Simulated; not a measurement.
**Debugging a many-body input for WS2 (Tungstenite)**

What is wrong with this input for WS2 (Tungstenite)?

Method: G0W0 on PBE, plane waves, PAW; PAW set soft_1.

## (1) Starting point

Symmetry: P6_3/mmc, No. 194, hexagonal system. Conventional cell: a = 3.153 Å, b = 3.153 Å, c = 12.323 Å, α = 90.00°, β = 90.00°, γ = 120.00°. W has 6 S at 2.40 Å nearest. Nearest to S lie 3 W at 2.40 Å. Farther neighbours and most contacts between anions are not listed.

The cell and positions come from the Crystallography Open Database and are kept as given unless a step says otherwise. Spin-orbit coupling is left out unless a step names it.

## (2) First try

input.yaml

```yaml
crystal:
  lattice:
    - [3.1532, 0.0, 0.0]
    - [-1.5766, 2.7307513032, 0.0]
    - [0.0, 0.0, 12.323]
  atoms:
    - { symbol: W, position: [0.3333333333, 0.6666666667, 0.25] }
    - { symbol: W, position: [0.6666666667, 0.3333333333, 0.75] }
    - { symbol: S, position: [0.3333333333, 0.6666666667, 0.6225] }
    - { symbol: S, position: [0.6666666667, 0.3333333333, 0.1225] }
    - { symbol: S, position: [0.3333333333, 0.6666666667, 0.8775] }
    - { symbol: S, position: [0.6666666667, 0.3333333333, 0.3775] }
kpoints:
  mp_grid: { grid: [1, 1, 1] }
hamiltonian:
  xc: pbe
  pseudopotentials: { kind: paw, paw: { folder: soft_1 } }
scf:
  occupations: { method: fixed }
gw:
  n_empty_bands: 111
  ecut_chi: 60
  qp_bands: [v2, c2]
  qp_kpoints: band_edges
  screening: { model: contour_deformation }
```

The run is started by

```
dft run input.yaml --threads 3 --pin off --max-ram 92160MiB --backend cuda --events-out ev --progress --plain --runs-dir out --devices 1 --max-vram 13GiB
```

Numbers of over 12 decimals in the logs are rounded to 6 here.

Output:

```text
GPUs: using 1 of 1 available (devices: 1).
Engine: dft, x86_64-unknown-linux-gnu
Pseudopotentials: kind: paw
Pseudopotential: W, paw, valence charge 14, recommended cutoff 420 eV (normal), soft_1/W.paw
Pseudopotential: S, paw, valence charge 6, recommended cutoff 420 eV (normal), soft_1/S.paw
Functional definition: PBE
  parameter kappa = 0.804
  parameter beta = 0.066725
  exchange = pbe_x(kappa = kappa, mu = beta*pi^2/3)
  correlation = pbe_c(beta = beta)
device memory: the entry about to start is reckoned to put 0.7 GiB on a device that reports 63.8 GiB free (of which the cap on the GPU budget leaves the run 13.0 GiB)
GPU FFT provider: cuFFT
GPU libraries: cuBLAS 13.8.2, cuFFT 12.4.0, cuSOLVER 12.3.4
Crystal: 6 atoms, lattice volume = 106.108 Å³
Basis set: ecut = 420 eV, 2057 PW (Γ)
Bands: 32, of which v1, the nominal top of the filled ones, is band 26 counted from 1 (25 counted from 0)
Symmetry: 24 space group operations
Space group: P63/mmc (ITA 194), of the structure as read, at distance tolerance 4.7e-5 Å
k-points: 1
Non-local potential: W, projectors of the file, l = 0: 3, l = 1: 2, l = 2: 2, l = 3: 1
Non-local potential: S, projectors of the file, l = 0: 2, l = 1: 2, l = 2: 1
PAW form: soft (Blöchl's): semilocal exchange-correlation on the pseudo side does not see the compensation charge
PAW one-centre angular grid: W, 590 points (default); XC on 64 Gauss nodes
PAW one-centre angular grid: S, 110 points (default); XC on 64 Gauss nodes
Initial density: superposition of atomic densities (chi_scale 0.1, normalization cell, long waves kept (reshape's long-wave potential 0.03 eV rms))
Initial wavefunctions: pseudopotential atomic-orbital guess
GPU buffer pool allocated for 51840 grid points (all kernels)
GPU transforms: local potential and band sums: pruned to the plane-wave sphere, on 24×24×81
Functional: x = pbe(κ = 0.804, μ = 0.219515), c = pbe(β = 0.066725)
SCF iter   1: F=—  HF=-24371.837520 eV  |F-HF|=—  |Δ(HF+E_count)|=         —  Δρ=1.05e-1  dr2=3.39e1  ethr=3.10e-3  ⟨swp⟩=5.0  Hψ=144  notcnv=0
preconditioner: auto → Resta (q_TF=auto, 2.423 Å⁻¹)  ε∞=8.0  [insulator: Δε(μ)=2.166 eV  Ē_g=8.172 eV  n_scr=26 (ndim 8)  ℏωp=21.6 eV  f_vac=0.001  ε∞_Penn≈8.0]
SCF iter   2: F=—  HF=-24367.697671 eV  |F-HF|=—  |Δ(HF+E_count)|=    4.14e0  Δρ=6.56e-2  dr2=5.26e0  ethr=3.10e-3  ⟨swp⟩=4.0  Hψ=94  notcnv=0  defer=4
SCF iter   3: F=—  HF=-24366.855935 eV  |F-HF|=—  |Δ(HF+E_count)|=   8.42e-1  Δρ=3.06e-2  dr2=1.60e0  ethr=3.10e-3  ⟨swp⟩=2.0  Hψ=57  notcnv=0  defer=4
SCF iter   4: F=—  HF=-24366.657650 eV  |F-HF|=—  |Δ(HF+E_count)|=   1.98e-1  Δρ=1.18e-2  dr2=2.23e-1  ethr=3.07e-3  ⟨swp⟩=2.0  Hψ=50  notcnv=0
SCF iter   5: F=—  HF=-24366.654162 eV  |F-HF|=—  |Δ(HF+E_count)|=   3.49e-3  Δρ=2.95e-3  dr2=1.25e-2  ethr=4.30e-4  ⟨swp⟩=2.0  Hψ=48  notcnv=0  defer=4
SCF iter   6: F=—  HF=-24366.656887 eV  |F-HF|=—  |Δ(HF+E_count)|=   2.72e-3  Δρ=3.73e-4  dr2=1.88e-4  ethr=2.40e-5  ⟨swp⟩=2.0  Hψ=52  notcnv=0  defer=4
SCF iter   7: F=—  HF=-24366.656982 eV  |F-HF|=—  |Δ(HF+E_count)|=   9.50e-5  Δρ=5.71e-5  dr2=5.31e-6  ethr=3.61e-7  ⟨swp⟩=2.0  Hψ=48  notcnv=0  defer=4
SCF iter   8: F=—  HF=-24366.656985 eV  |F-HF|=—  |Δ(HF+E_count)|=   3.15e-6  Δρ=1.46e-5  dr2=3.14e-7  ethr=1.02e-8  ⟨swp⟩=3.0  Hψ=74  notcnv=0
SCF iter   9: F=-24366.656985 eV  HF=-24366.656985 eV  |F-HF|=4.69e-10  |Δ(HF+E_count)|=   2.01e-7  Δρ=3.92e-6  dr2=1.82e-8  ethr=1.92e-10  ⟨swp⟩=8.0  Hψ=115  notcnv=0
SCF 1 converged in 9 iterations: F = -24366.656985 eV  dr2 = 1.82e-8
[...]
device memory: the entry about to start is reckoned to put 0.8 GiB on a device that reports 64.1 GiB free (of which the cap on the GPU budget leaves the run 13.0 GiB)
NSCF: frozen V_eff on 1 k-points
[...]
device memory: the entry about to start is reckoned to put 1.3 GiB on a device that reports 67.1 GiB free (of which the cap on the GPU budget leaves the run 13.0 GiB)
NSCF: frozen V_eff on 1 k-points
G₀W₀ screening: q 1/1
G₀W₀ self-energy: k 1/1
device memory: the entry about to start is reckoned to put 0.5 GiB on a device that reports 66.2 GiB free (of which the cap on the GPU budget leaves the run 13.0 GiB)
NSCF: frozen V_eff on 1 k-points
device memory: the entry about to start is reckoned to put 0.5 GiB on a device that reports 67.0 GiB free (of which the cap on the GPU budget leaves the run 13.0 GiB)
NSCF: frozen V_eff on 1 k-points
device memory: the entry about to start is reckoned to put 0.5 GiB on a device that reports 67.0 GiB free (of which the cap on the GPU budget leaves the run 13.0 GiB)
NSCF: frozen V_eff on 1 k-points
device memory: the entry about to start is reckoned to put 0.5 GiB on a device that reports 66.0 GiB free (of which the cap on the GPU budget leaves the run 13.0 GiB)
NSCF: frozen V_eff on 1 k-points
device memory: the entry about to start is reckoned to put 0.5 GiB on a device that reports 66.0 GiB free (of which the cap on the GPU budget leaves the run 13.0 GiB)
NSCF: frozen V_eff on 1 k-points
device memory: the entry about to start is reckoned to put 0.5 GiB on a device that reports 66.0 GiB free (of which the cap on the GPU budget leaves the run 13.0 GiB)
NSCF: frozen V_eff on 1 k-points
SCF converged after 9 iterations
Free energy (F): -24366.656985 eV
Harris-Foulkes:  -24366.656985 eV  (|F-HF|=4.69e-10)
Internal energy: -24366.656985 eV  (E = F + TS)
E sigma→0 (E₀):  -24366.656985 eV
Fermi energy:    12.550567 eV
--- Per-component energies (eV) ---
  E_band       = -304.749707
  E_kinetic    = 1321.411394
  E_local      = -3470.948135  (includes V_loc(G=0)·N_el)
  E_nonlocal   = 82.123408
  E_hartree    = 1465.875996
  E_xc         = -900.400979
  E_vxc        = -805.517156  (∫ρ·V_xc dr)
  E_paw        = -19589.954038  (= ΣΔE_a)
  E_vpaw       = -363.577845  (= ΣTr[D̂ρ^β])
  E_aug_tail   = 0.000312  (compensation charges beyond the density's cutoff)
  E_ewald      = -3274.764942
  E_smearing   = -0.000000  (= −TS)
  E_closure    = -0.000000  (closes the sum)
  Σ components = -24366.656985   (vs F -24366.656985, Δ=0.00e0)
--- Band table (eV) ---
  k-point 0: bands = [... 22 lower, 10.0962, 10.4693, 11.3592, 12.5506, 14.5146, 14.5146, 14.6338, 14.6338, ... 2 higher]
--- G₀W₀: contour deformation, 6 samples at zero and on the imaginary axis and 1 off it, 1 q-point, 111 empty bands' worth ---
  eigenvalues of the whole cell's RPA ε∞ on this k-mesh (on a slab, of 1 + 4πα/V) = 5.0827, 28.1077, 28.1077; static W/v taken at q = 0 is 1.126878
  gw.qp_kpoints: band_edges: 1 of 1 stored k-point solved, in 1 pass; an edge of the gap read off the rows below is read off those points alone
    ik  band        ε_KS         Σx   Σc(E_QP)       V_xc       Z   E_QP_lin       E_QP  E_QP is
     0    25     11.3592   -19.1603     3.0129   -16.5674  0.7044    11.7723    11.7792  root
     0    26     12.5506   -19.3912     1.7755   -18.4173  0.7373    13.3357    13.3521  root
     0    27     14.5146   -14.9710    -2.9078   -18.2092  0.7167    14.8491    14.8450  root
     0    28     14.5146   -14.9710    -2.9078   -18.2092  0.7167    14.8491    14.8450  root
```

Wall time 7.6 s (1 × NVIDIA H100 80GB HBM3 (shared by 6 runs) with 3 threads of AMD EPYC 7R13 (Zen 3), shared host); peak memory 1 GiB; 4.6 s of CPU time.

**Diagnosis.**

The run ended normally, though the input holds a fault or crude settings.

The fault: one k-point. One point can't sample the density or the screening of a small cell, and the band edges may lie elsewhere in the zone.

It printed a gap of 1.49 eV, which is an artefact of the settings.

## (3) A better input

Now the one-shot GW correction: screening in the RPA, then the self-energy of the levels asked for. This step takes PAW set soft_1 files.

Edit input.yaml of step 2 so:

```diff
@@ -13,3 +13,3 @@
 kpoints:
-  mp_grid: { grid: [1, 1, 1] }
+  mp_grid: { grid: [6, 6, 2] }
 hamiltonian:
@@ -20,4 +20,4 @@
 gw:
-  n_empty_bands: 111
-  ecut_chi: 60
+  n_empty_bands: 85
+  ecut_chi: 50
   qp_bands: [v2, c2]
```

Output:

```text
GPUs: using 1 of 1 available (devices: 1).
[...]
GPU FFT provider: cuFFT
GPU libraries: cuBLAS 13.8.2, cuFFT 12.4.0, cuSOLVER 12.3.4
Crystal: 6 atoms, lattice volume = 106.108 Å³
Basis set: ecut = 420 eV, 2057 PW (Γ)
Bands: 32, of which v1, the nominal top of the filled ones, is band 26 counted from 1 (25 counted from 0)
[... 1 set-up line as in the run before ...]
[...]
k-points: 14 of 72
[...]
GPU buffer pool allocated for 51840 grid points (all kernels)
[...]
SCF iter   1: F=—  HF=-24385.756816 eV  |F-HF|=—  |Δ(HF+E_count)|=         —  Δρ=4.11e-2  dr2=2.89e0  ethr=3.10e-3  ⟨swp⟩=4.8  Hψ=2062  notcnv=0  defer=30
[...]
SCF iter   9: F=-24384.934064 eV  HF=-24384.934064 eV  |F-HF|=3.75e-9  |Δ(HF+E_count)|=   4.10e-7  Δρ=1.85e-6  dr2=3.11e-9  ethr=1.92e-10  ⟨swp⟩=7.4  Hψ=1825  notcnv=0
SCF 1 converged in 9 iterations: F = -24384.934064 eV  dr2 = 3.11e-9
[...]
0    25     10.4927   -18.2675     1.5125   -16.9783  0.7598    10.7153    10.7160  root
     0    26     11.7184   -19.4892     1.0875   -18.8031  0.7674    12.1185    12.1198  root
     0    27     14.0298   -13.7537    -3.7351   -18.4034  0.7668    14.9608    14.9444  root
     0    28     14.0298   -13.7537    -3.7351   -18.4034  0.7668    14.9608    14.9444  root
     1    25     11.4003   -19.1962     1.3344   -18.2030  0.7671    11.7403    11.7415  root
     1    26     11.4003   -19.1962     1.3344   -18.2030  0.7671    11.7403    11.7415  root
     1    27     14.0224   -13.7102    -3.7115   -18.3276  0.7662    14.9445    14.9282  root
     1    28     14.0224   -13.7102    -3.7115   -18.3276  0.7662    14.9445    14.9282  root
[...]
13    25     11.0667   -18.8498     1.1131   -18.0754  0.7682    11.4043    11.4054  root
    13    26     11.0667   -18.8498     1.1131   -18.0754  0.7682    11.4043    11.4054  root
    13    27     13.0204   -15.7393    -3.3017   -19.9116  0.7685    13.9032    13.8911  root
    13    28     13.0204   -15.7393    -3.3017   -19.9116  0.7685    13.9032    13.8911  root
[key lines of the parts left out:]
SCF converged after 9 iterations
Free energy (F): -24384.934064 eV
Fermi energy:    11.718389 eV
```

Elapsed: 17 s, on 1 × NVIDIA H100 80GB HBM3 (shared by 6 runs) with 3 threads; peak memory 1.1 GiB.

This step gave:

```
bands summed                                 : 111
RPA ε∞ on this mesh (eigenvalues)            : 5.957, 14.43, 14.43
plane waves in the screening matrix          : 81
q-points in the mesh                         : 72
G0W0 gap on the mesh                         : 1.262 eV
k of the valence top                         : 0, 0, 0
k of the conduction bottom                   : 0.1667, 0.1667, 0
starting gap on the mesh                     : 0.9782 eV
Z at the valence top                         : 0.7674
Z at the conduction bottom                   : 0.7765
least direct G0W0 gap on the computed points : 2.337 eV
```

The gap on the mesh goes from 0.98 eV to 1.26 eV, a correction of +0.28 eV. Between the two edge states, bare exchange in place of the xc potential would open the gap by 4.62 eV, and correlation takes back 4.34 eV.

## (4) Results

| Quantity | Value |
| --- | --- |
| first try | converged after 7.6 s |
| better run | G0W0 gap on the mesh 1.26 eV (6×6×2 mesh, 85 empty bands, screening to 50 eV, PAW set soft_1 files) |

In words: The second run differs in: mesh, empty bands and screening cutoff (eV). Bands and cutoff are finite, so the gap is not at the basis limit. The miss can reach some tenths of an eV and take either sign; the mesh is an error of its own. The 6×6×2 mesh is coarse for this cell (its supercell is 19 Å along the shortest edge). The RPA ε∞ on it, from the PBE start, is 5.96 and 14.43; such meshes misread the long-range screening, most where the gap is narrow. The many-body steps are scalar-relativistic: spin-orbit coupling is not in them.

[Paths, hosts, dates, memory and timing lines, banners, echoed tables and standing remarks are left out of the program output.]

[Logs are printed without paths, hosts, clocks, repeated set-up lines and the standing remarks that a program may print on its own settings, such as how far it seeks lower states.]

[Runs of the session that timed out or met a known fault of the program may be left out.]

[Cells called generated may have been cut or substituted from an entry of the Crystallography Open Database or the Materials Project.]

[Hosts, paths, dates, database ids (printed as entryN), source tags and the programs' standing remarks are cut or masked in the printed files.]
